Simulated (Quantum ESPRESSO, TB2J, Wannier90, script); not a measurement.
# MnS: a test of exchange couplings that could not be completed, part 2 of 2

Aim: exchange couplings of MnS from a Wannier model, and a test of them on the energies of other orders.

Quantum ESPRESSO, Wannier90 and TB2J; PBE with U = 4 eV on Mn, plane waves, collinear spins.

So far. Step 2 (Collinear state): The run ends ferromagnetic, in the typed pattern.

The database entry behind the starting cell differs from later determinations by our own check (an axis about 0.2 % short against later determinations), so it need not match the best structure at ambient conditions.

### 7. Couplings by TB2J

Run with:

```bash
> OMP_NUM_THREADS=1 wann2J.py --posfile POSCAR --efermi 10.7118 --kmesh 7 7 7 --elements Mn --prefix_up w_up --prefix_down w_dn --emin -15.9 --nz 60 --rcut 8 --np 1 --output_path TB2J_results > tb2j.out
```

Numbers of over 12 decimals in the logs are rounded to 6 here.

The log of the run:

```text
TB2J version 0.9.22
Copyright (C) 2018-2026  TB2J group.
This software is distributed with the 2-Clause BSD License, without any warranty. For more details, see the LICENSE file delivered with this software.
Reading atomic structure from file ./POSCAR.
Reading Wannier90 hamiltonian: spin up.
Reading Wannier90 hamiltonian: spin down.
Starting to calculate exchange.
Using CPU for calculation.
starting to prepare eigenvalues and eigenvectors for 343 k-points...
Finished preparing eigenvalues and eigenvectors. Time taken: 0.25 seconds
starting to prepare eigenvalues and eigenvectors for 343 k-points...
Finished preparing eigenvalues and eigenvectors. Time taken: 0.25 seconds
A gap is found at -15.303480, set emin to it.
Green's function Calculation started.
All calculation finished. The results are in TB2J_results directory.
```

Wall time 6.6 s (1 MPI rank of Arm Neoverse V1, shared host).

The first shells as TB2J gives them (meV; mean, least and largest), not tested:

```tsv
pair	distance (Å)	pairs	mean	least	largest
Mn-Mn	3.683	12	-2.32	-2.33	-2.28
Mn-Mn	5.209	6	-6.93	-6.96	-6.90
Mn-Mn	6.380	24	-0.143	-0.146	-0.139
```

### 8. Order ferro +

order.in reads:

```
&control
  calculation = 'scf', prefix = 'w', outdir = './tmp', pseudo_dir = './pseudo'
/
&system
  ibrav = 0, nat = 2, ntyp = 2
  ecutwfc = 82
  occupations = 'smearing', smearing = 'fd', degauss = 0.003675
  nspin = 2
  starting_magnetization(1) = 0.450
/
&electrons
  conv_thr = 1e-07, mixing_beta = 0.25, mixing_mode = 'local-TF', electron_maxstep = 100
/
CELL_PARAMETERS angstrom
 0.00000000 2.60450000 2.60450000
 2.60450000 0.00000000 2.60450000
 2.60450000 2.60450000 0.00000000
ATOMIC_SPECIES
 Mn 1.0 Mn.upf
 S 1.0 S.upf
ATOMIC_POSITIONS crystal
 Mn 0.00000000 0.00000000 0.00000000
 S 0.50000000 0.50000000 0.50000000
K_POINTS automatic
 10 10 10 0 0 0
HUBBARD ortho-atomic
 U Mn-3d 4.0
```

Run with:

```bash
> OMP_NUM_THREADS=1 mpirun -n 4 pw.x -nk 4 -in order.in > order.out
```

The log of the run:

```text
[excerpt: banner, timings and solver notes left out]
[banner, memory and clock lines left out]
     bravais-lattice index     =            0
     lattice parameter (alat)  =       6.9605  a.u.
     unit-cell volume          =     238.4513 (a.u.)^3
     number of atoms/cell      =            2
     number of atomic types    =            2
     number of electrons       =        21.00
[...]
ewald contribution        =    -141.49328211 Ry
     Hubbard energy            =       0.03957611 Ry
     total magnetization       =     5.00 Bohr mag/cell
     absolute magnetization    =     5.00 Bohr mag/cell
     convergence has been achieved in   9 iterations
     XML data file, charge density, pseudopotentials, collected wavefunctions
                                        0.00s GPU  (     811 calls)
     Hubbard U routines
     Hubbard U routines
[key lines of the parts left out:]
!    total energy              =    -239.93697838 Ry
the Fermi energy is    10.6866 ev
```

Elapsed: 23 s, on 4 MPI ranks; 90 s of CPU time.

The run ends ferromagnetic, with a largest moment of 4.51 μB and -0.007 eV an atom from the first run.

### 9. Order antiferro q=(0,0,1/2) +−

order.in reads:

```
&control
  calculation = 'scf', prefix = 'w', outdir = './tmp', pseudo_dir = './pseudo'
/
&system
  ibrav = 0, nat = 4, ntyp = 3
  ecutwfc = 82
  occupations = 'smearing', smearing = 'fd', degauss = 0.003675
  nspin = 2
  starting_magnetization(1) = 0.450
  starting_magnetization(2) = -0.450
/
&electrons
  conv_thr = 1e-07, mixing_beta = 0.25, mixing_mode = 'local-TF', electron_maxstep = 100
/
CELL_PARAMETERS angstrom
 0.00000000 2.60450000 2.60450000
 2.60450000 0.00000000 2.60450000
 5.20900000 5.20900000 0.00000000
ATOMIC_SPECIES
 Mn1 1.0 Mn.upf
 Mn2 1.0 Mn.upf
 S 1.0 S.upf
ATOMIC_POSITIONS crystal
 Mn1 0.00000000 0.00000000 0.00000000
 Mn2 0.00000000 0.00000000 0.50000000
 S 0.50000000 0.50000000 0.25000000
 S 0.50000000 0.50000000 0.75000000
K_POINTS automatic
 10 10 5 0 0 0
HUBBARD ortho-atomic
 U Mn1-3d 4.0
 U Mn2-3d 4.0
```

The log of the run:

```text
[excerpt: banner, timings and solver notes left out]
[banner, memory and clock lines left out]
     bravais-lattice index     =            0
     lattice parameter (alat)  =       6.9605  a.u.
     unit-cell volume          =     476.9026 (a.u.)^3
     number of atoms/cell      =            4
     number of atomic types    =            3
     number of electrons       =        42.00
[...]
ewald contribution        =    -282.98656422 Ry
     Hubbard energy            =       0.08977979 Ry
     total magnetization       =     0.00 Bohr mag/cell
     absolute magnetization    =     9.48 Bohr mag/cell
     convergence has been achieved in  14 iterations
     XML data file, charge density, pseudopotentials, collected wavefunctions
                                        0.00s GPU  (    1855 calls)
     Hubbard U routines
     Hubbard U routines
[key lines of the parts left out:]
!    total energy              =    -479.88234397 Ry
the Fermi energy is    10.8039 ev
```

Elapsed: 2.4 min, on 4 MPI ranks; 9.5 min of CPU time.

The run ends antiferromagnetic, with a largest moment of 4.43 μB and -0.035 eV an atom from the first run.

### 10. Order antiferro q=(0,1/2,1/2) +−

This run holds the same structure in another cell (b 3.683 → 7.367 Å, c 7.367 → 6.380 Å, α 60.0 → 30.0°, β 60.0 → 54.7°).

order.in, as its differences from that of step 9:

```diff
@@ -16,4 +16,4 @@
  0.00000000 2.60450000 2.60450000
- 2.60450000 0.00000000 2.60450000
- 5.20900000 5.20900000 0.00000000
+ 5.20900000 0.00000000 5.20900000
+ 5.20900000 2.60450000 2.60450000
 ATOMIC_SPECIES
@@ -24,7 +24,7 @@
  Mn1 0.00000000 0.00000000 0.00000000
- Mn2 0.00000000 0.00000000 0.50000000
- S 0.50000000 0.50000000 0.25000000
- S 0.50000000 0.50000000 0.75000000
+ Mn2 0.00000000 0.50000000 0.00000000
+ S 0.50000000 0.00000000 0.50000000
+ S 0.50000000 0.50000000 0.50000000
 K_POINTS automatic
- 10 10 5 0 0 0
+ 10 10 10 0 0 0
 HUBBARD ortho-atomic
```

The log of the run:

```text
[excerpt: banner, timings and solver notes left out]
[banner, memory and clock lines left out]
     bravais-lattice index     =            0
     lattice parameter (alat)  =       6.9605  a.u.
     unit-cell volume          =     476.9026 (a.u.)^3
     number of atoms/cell      =            4
     number of atomic types    =            3
     number of electrons       =        42.00
[...]
ewald contribution        =    -282.98656422 Ry
     Hubbard energy            =       0.08229489 Ry
     total magnetization       =     0.00 Bohr mag/cell
     absolute magnetization    =     9.72 Bohr mag/cell
     convergence has been achieved in  16 iterations
     XML data file, charge density, pseudopotentials, collected wavefunctions
                                        0.00s GPU  (    4920 calls)
     Hubbard U routines
     Hubbard U routines
[key lines of the parts left out:]
!    total energy              =    -479.87697717 Ry
the Fermi energy is    10.6660 ev
```

The job ended after 12 min (4 MPI ranks).

The run ends antiferromagnetic, with a largest moment of 4.49 μB and -0.017 eV an atom from the first run.

### 11. What came out

```yaml
test_of_the_couplings: not completed
```

What this shows: The Wannier model misses the run's bands near the Fermi energy by more than the limits of 50 meV r.m.s. or 400 meV, so its couplings aren't tested.

[Logs and program files are shortened in this print: banners, set-up blocks, solver, clock and traceback lines can be left out without a mark of their own.]

[Logs are printed without paths, hosts, clocks, repeated set-up lines and the standing remarks that a program may print on its own settings, such as how far it seeks lower states.]

[Hosts, paths, dates, database ids (printed as entryN), source tags and the programs' standing remarks are cut or masked in the printed files.]

[Where a cell is said to come from a database of computed structures, the database is the Materials Project.]

[Lattice constants of own cells that a recipe calls measured were typed without a cited source.]

[This study's Quantum ESPRESSO runs used version 7.5.]
